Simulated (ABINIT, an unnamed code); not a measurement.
# Ag3SI (Pm-3m): G0W0 with ABINIT, start to end

Wanted: ground state, empty states, screening and self-energy for Ag3SI (Pm-3m).

Main program and level: ABINIT 10.8.3; PBEsol and many-body steps on it, plane waves.

### Step 1. The starting structure

The structure is cubic, space group Pm-3m (No. 221). Conventional cell: a = 4.890 Å, b = 4.890 Å, c = 4.890 Å, α = 90.00°, β = 90.00°, γ = 90.00°. Nearest to Ag lie 2 S at 2.45 Å and 4 I at 3.46 Å and 8 Ag at 3.46 Å. Nearest to S lie 6 Ag at 2.45 Å. I has 12 Ag at 3.46 Å nearest. Farther neighbours and most contacts between anions are not listed.

Structure file:

```cif
data_structure
_symmetry_space_group_name_H-M 'P 1'
_symmetry_Int_Tables_number 1
_cell_length_a 4.8900
_cell_length_b 4.8900
_cell_length_c 4.8900
_cell_angle_alpha 90.000
_cell_angle_beta 90.000
_cell_angle_gamma 90.000
_cell_volume 116.93
loop_
_atom_site_label
_atom_site_type_symbol
_atom_site_fract_x
_atom_site_fract_y
_atom_site_fract_z
_atom_site_occupancy
Ag1 Ag 0.50000 0.50000 0.00000 1
Ag2 Ag 0.00000 0.50000 0.50000 1
Ag3 Ag 0.50000 0.00000 0.50000 1
S4 S 0.50000 0.50000 0.50000 1
I5 I 0.00000 0.00000 0.00000 1
```

The cell and positions come from the Crystallography Open Database and are kept as given unless a step says otherwise. Spin-orbit coupling is left out unless a step names it.

### Step 2. Ground state

This step: ABINIT 10.8.3; DFT, PBEsol, plane waves, norm-conserving pseudopotentials.

The ground-state density comes first.

File run.abi:

```
acell 3*1.0 Angstrom
rprim 
  4.890000000000 0.000000000000 0.000000000000
  0.000000000000 4.890000000000 0.000000000000
  0.000000000000 0.000000000000 4.890000000000
ntypat 3
znucl 47 16 53
natom 5
typat 1 1 1 2 3
xred 
  0.500000000000 0.500000000000 0.000000000000
  0.000000000000 0.500000000000 0.500000000000
  0.500000000000 0.000000000000 0.500000000000
  0.500000000000 0.500000000000 0.500000000000
  0.000000000000 0.000000000000 0.000000000000
pp_dirpath "pseudos"
pseudos "Ag.upf, S.upf, I.upf"
ecut 37
ngkpt 4 4 4
nshiftk 1
shiftk 0 0 0
kptopt 1
chksymbreak 0
nband 41
occopt 1
tolvrs 1e-10
nstep 60
prtwf 0
optforces 0
optstress 0
indata_prefix "in"
outdata_prefix "out"
tmpdata_prefix "tmp"
```

The run is started by

```sh
> OMP_NUM_THREADS=1 mpirun -n 4 abinit run.abi > log
```

Numbers of over 12 decimals in the logs are rounded to 6 here.

Output:

```text
.Version 10.8.3 of ABINIT. v10.8.2 released Aug 2026.

 Symmetries : space group Pm -3 m (#221); Bravais cP (primitive cubic)
================================================================================
 Values of the parameters that define the memory need of the present run
     intxc =       0    ionmov =       0      iscf =       7    lmnmax =       6
     lnmax =       6     mgfft =      54  mpssoang =       3    mqgrid =    3001
     natom =       5  nloc_mem =       1    nspden =       1   nspinor =       1
    nsppol =       1      nsym =      48    n1xccc =    2501    ntypat =       3
    occopt =       1   xclevel =       2
-    mband =          41        mffmem =           1         mkmem =           3
       mpw =        8496          nfft =      157464          nkpt =          10
================================================================================
  Rough estimation (10% accuracy) of disk space for files :
================================================================================

--------------------------------------------------------------------------------
------------- Echo of variables that govern the present computation ------------
--------------------------------------------------------------------------------
 -outvars: echo values of preprocessed input variables --------
            acell      1.8897261259E+00  1.8897261259E+00  1.8897261259E+00 Bohr

      chksymbreak           0
             ecut      3.70000000E+01 Hartree
-          fftalg         312

              ixc     -116133
              kpt      0.00000000E+00  0.00000000E+00  0.00000000E+00
                       2.50000000E-01  0.00000000E+00  0.00000000E+00
                       5.00000000E-01  0.00000000E+00  0.00000000E+00
                       2.50000000E-01  2.50000000E-01  0.00000000E+00
                       5.00000000E-01  2.50000000E-01  0.00000000E+00
                       5.00000000E-01  5.00000000E-01  0.00000000E+00
                       2.50000000E-01  2.50000000E-01  2.50000000E-01
                       5.00000000E-01  2.50000000E-01  2.50000000E-01
                       5.00000000E-01  5.00000000E-01  2.50000000E-01
                       5.00000000E-01  5.00000000E-01  5.00000000E-01
         kptrlatt        4    0    0      0    4    0      0    0    4
          kptrlen      3.69630430E+01
P           mkmem           3
            natom           5
            nband          41
            ngfft          54      54      54
             nkpt          10
            nstep          60
             nsym          48
           ntypat           3
              occ      2.000000  2.000000  2.000000  2.000000  2.000000  2.000000
                       2.000000  2.000000  2.000000  2.000000  2.000000  2.000000
                       2.000000  2.000000  2.000000  2.000000  2.000000  2.000000
                       2.000000  2.000000  2.000000  2.000000  2.000000  2.000000
                       2.000000  2.000000  2.000000  2.000000  2.000000  2.000000
                       2.000000  2.000000  2.000000  2.000000  2.000000  0.000000
                       0.000000  0.000000  0.000000  0.000000  0.000000
        optforces           0
        optstress           0
            prtwf           0
            rprim      4.8900000000E+00  0.0000000000E+00  0.0000000000E+00
                       0.0000000000E+00  4.8900000000E+00  0.0000000000E+00
[...]
spgroup         221

           tolvrs      1.00000000E-10

             xred      5.0000000000E-01  5.0000000000E-01  0.0000000000E+00
[...]
znucl       47.00000   16.00000   53.00000

================================================================================

 chkinp: Checking input parameters for consistency.

================================================================================
== DATASET  1 ==================================================================
-   mpi_nproc: 4, omp_nthreads: 1 (-1 if OMP is not activated)

--- !DatasetInfo
iteration_state: {dtset: 1, }
dimensions: {natom: 5, nkpt: 10, mband: 41, nsppol: 1, nspinor: 1, nspden: 1, mpw: 8496, }
cutoff_energies: {ecut:  37.0, pawecutdg:  -1.0, }
electrons: {nelect:   7.00000000E+01, charge:   0.00000000E+00, occopt:   1.00000000E+00, tsmear:   1.00000000E-02, }

 Real(R)+Recip(G) space primitive vectors, cartesian coordinates (Bohr,Bohr^-1):
 R(1)=  9.2407608  0.0000000  0.0000000  G(1)=  0.1082162  0.0000000  0.0000000
 R(2)=  0.0000000  9.2407608  0.0000000  G(2)=  0.0000000  0.1082162  0.0000000
 R(3)=  0.0000000  0.0000000  9.2407608  G(3)=  0.0000000  0.0000000  0.1082162
 Unit cell volume ucvol=  7.8908389E+02 bohr^3
 Angles (23,13,12)=  9.00000000E+01  9.00000000E+01  9.00000000E+01 degrees

 getcut: wavevector=  0.0000  0.0000  0.0000  ngfft=  54  54  54
         ecut(hartree)=     37.000   => boxcut(ratio)=   2.13413

--- Pseudopotential description ------------------------------------------------
- Ag Generated using ONCVPSP code by D. R. Hamann
- 47.00000  19.00000  180301                  znucl, zion, pspdat
12 -116133 2 -1 1538                          pspcod,pspxc,lmax,lloc,mmax
     nproj     2     2     2
  pspatm : epsatm=   27.64581140
         --- l  ekb(1:nproj) -->
[...]
pspatm: atomic psp has been read  and splines computed

- S Generated using ONCVPSP code by D. R. Hamann
- 16.00000   6.00000  180301                  znucl, zion, pspdat
12 -116133 2 -1 1146                          pspcod,pspxc,lmax,lloc,mmax
     nproj     2     2     2
  pspatm : epsatm=    8.71840686
         --- l  ekb(1:nproj) -->
[...]
pspatm: atomic psp has been read  and splines computed

- I Generated using ONCVPSP code by D. R. Hamann
- 53.00000   7.00000  180301                  znucl, zion, pspdat
12 -116133 2 -1 1182                          pspcod,pspxc,lmax,lloc,mmax
     nproj     2     2     2
  pspatm : epsatm=   18.14238455
         --- l  ekb(1:nproj) -->
[...]
pspatm: atomic psp has been read  and splines computed

   7.68587579E+03                                ecore*ucvol(ha*bohr**3)
--------------------------------------------------------------------------------

_setup2: Arith. and geom. avg. npw (full set) are    8474.891    8474.874

================================================================================

--- !BeginCycle
iteration_state: {dtset: 1, }
solver: {iscf: 7, nstep: 60, nline: 4, wfoptalg: 0, }
tolerances: {tolvrs: 1.00E-10, }

     iter   Etot(hartree)      deltaE(h)  residm     vres2
 ETOT  1  -485.99735117367    -4.860E+02 2.010E-01 4.463E+03
 ETOT  2  -487.09430671213    -1.097E+00 2.412E-02 7.678E+03
 ETOT  3  -488.51834215964    -1.424E+00 4.108E-02 8.675E+02
 ETOT  4  -488.60722142157    -8.888E-02 1.049E-02 3.060E+02
 ETOT  5  -488.65110088924    -4.388E-02 3.564E-03 4.672E+01
 ETOT  6  -488.65855142978    -7.451E-03 1.062E-02 3.589E-01
 ETOT  7  -488.65844255922     1.089E-04 2.380E-03 1.131E+00
 ETOT  8  -488.65860389402    -1.613E-04 2.763E-03 1.852E-01
 ETOT  9  -488.65863649997    -3.261E-05 2.415E-04 3.005E-05
 ETOT 10  -488.65863652633    -2.636E-08 4.915E-04 8.191E-06
 ETOT 11  -488.65863652758    -1.251E-09 1.361E-04 7.457E-08
 ETOT 12  -488.65863652757     5.741E-12 3.254E-04 1.350E-08
 ETOT 13  -488.65863652759    -2.109E-11 7.402E-05 1.332E-10
 ETOT 14  -488.65863652762    -2.495E-11 1.661E-04 4.018E-12

 At SCF step   14       vres2   =  4.02E-12 < tolvrs=  1.00E-10 =>converged.

--- !ResultsGS
iteration_state: {dtset: 1, }
comment   : Summary of ground state results
lattice_vectors:
- [  9.2407608,   0.0000000,   0.0000000, ]
- [  0.0000000,   9.2407608,   0.0000000, ]
- [  0.0000000,   0.0000000,   9.2407608, ]
lattice_lengths: [   9.24076,    9.24076,    9.24076, ]
lattice_angles: [ 90.000,  90.000,  90.000, ] # degrees, (23, 13, 12)
lattice_volume:   7.8908389E+02
convergence: {deltae: -2.495E-11, res2:  4.018E-12, residm:  1.661E-04, diffor:  0.000E+00, }
etotal    :  -4.88658637E+02
entropy   :   0.00000000E+00
fermie    :   2.11133888E-01
cartesian_stress_tensor: null
pressure_GPa: null
xred      :
- [  5.0000E-01,   5.0000E-01,   0.0000E+00, Ag]
- [  0.0000E+00,   5.0000E-01,   5.0000E-01, Ag]
- [  5.0000E-01,   0.0000E+00,   5.0000E-01, Ag]
- [  5.0000E-01,   5.0000E-01,   5.0000E-01,  S]
- [  0.0000E+00,   0.0000E+00,   0.0000E+00,  I]
cartesian_forces: null
force_length_stats: {min: null, max: null, mean: null, }

 Integrated electronic density in atomic spheres:
 ------------------------------------------------
 Atom  Sphere_radius  Integrated_density
[...]
================================================================================

 ----iterations are completed or convergence reached----

 Mean square residual over all n,k,spin=   41.281E-08; max=  16.610E-05
 reduced coordinates (array xred) for    5 atoms
       0.500000000000      0.500000000000      0.000000000000
       0.000000000000      0.500000000000      0.500000000000
       0.500000000000      0.000000000000      0.500000000000
       0.500000000000      0.500000000000      0.500000000000
       0.000000000000      0.000000000000      0.000000000000
 rms dE/dt=  0.0000E+00; max dE/dt=  0.0000E+00; dE/dt below (all hartree)
    1       0.000000000000      0.000000000000      0.000000000000
    2       0.000000000000      0.000000000000      0.000000000000
    3       0.000000000000      0.000000000000      0.000000000000
    4       0.000000000000      0.000000000000      0.000000000000
    5       0.000000000000      0.000000000000      0.000000000000

 cartesian coordinates (angstrom) at end:
    1      2.445000     2.445000     0.000000
    2      0.000000     2.445000     2.445000
    3      2.445000     0.000000     2.445000
    4      2.445000     2.445000     2.445000
    5      0.000000     0.000000     0.000000
 length scales=  1.889726125908  1.889726125908  1.889726125908 bohr
              =  1.000000000000  1.000000000000  1.000000000000 angstroms
 prteigrs : about to open file out_EIG
 Fermi (or HOMO) energy (hartree) =   0.21113   Average Vxc (hartree)=  -0.38940
 Eigenvalues (hartree) for nkpt=  10  k points:
 kpt#   1, nband= 41, wtk=  0.01563, kpt=  0.0000  0.0000  0.0000 (reduced coord)
  -3.13179   -3.13175   -3.13175   -1.79416   -1.79416   -1.79416   -1.79035   -1.79035
  -1.79035   -1.79031   -1.79031   -1.79031   -0.29893   -0.23557    0.05303    0.05303
   0.05303    0.06626    0.06626    0.06626    0.07174    0.07174    0.07486    0.07486
   0.09083    0.09083    0.09083    0.09996    0.10454    0.10454    0.10454    0.10640
   0.14904    0.14904    0.14904    0.23591    0.28307    0.28307    0.49030    0.49030
   0.49100
 prteigrs : prtvol=0 or 1, do not print more k-points.

--- !EnergyTerms
iteration_state     : {dtset: 1, }
comment             : Components of total free energy in Hartree
kinetic             :  1.66330719788673E+02
hartree             :  1.58253030549772E+02
xc                  : -7.61317251959457E+01
Ewald energy        : -2.79930285523685E+02
psp_core            :  9.74025176109418E+00
local_psp           : -4.64007822605608E+02
non_local_psp       : -2.91280530191820E+00
total_energy        : -4.88658636527617E+02
total_energy_eV     : -1.32970789009874E+04
band_energy         : -4.83412276522604E+01

== END DATASET(S) ==============================================================
================================================================================

 -outvars: echo values of variables after computation  --------
           etotal     -4.8865863653E+02
            nband          41
             nkpt          10
          spgroup         221
 [... the other variables as echoed above ...]

 Calculation completed.
```

It took 49 s on 4 MPI ranks of Intel Xeon 6975P-C (Granite Rapids), shared host; peak memory 0.47 GiB.

This step gave:

```
total energy               : -13297.0789 eV
gap                        : 0.6743 eV
k of the valence top       : 0.5, 0.5, 0
k of the conduction bottom : 0, 0, 0
least direct gap           : 0.9045 eV
```

The gap is indirect, with the least direct gap 0.23 eV higher.

(Continued in part 2 of 3.)

[Paths, hosts, dates, memory and timing lines, banners, echoed tables and standing remarks are left out of the program output.]

[Logs are printed without paths, hosts, clocks, repeated set-up lines and the standing remarks that a program may print on its own settings, such as how far it seeks lower states.]

[Runs of the session that timed out or met a known fault of the program may be left out.]

[Hosts, paths, dates, database ids (printed as entryN), source tags and the programs' standing remarks are cut or masked in the printed files.]

[G0W0 gaps are taken among the corrected bands and points alone; a level outside them can change the order at an edge.]

[Where the unnamed code stands beside ABINIT at settings called matched, ABINIT's density can come from a denser mesh and the files from another edition; pairs whose starting gaps differed by over 0.03 eV were left out, so agreement reads better than it is.]
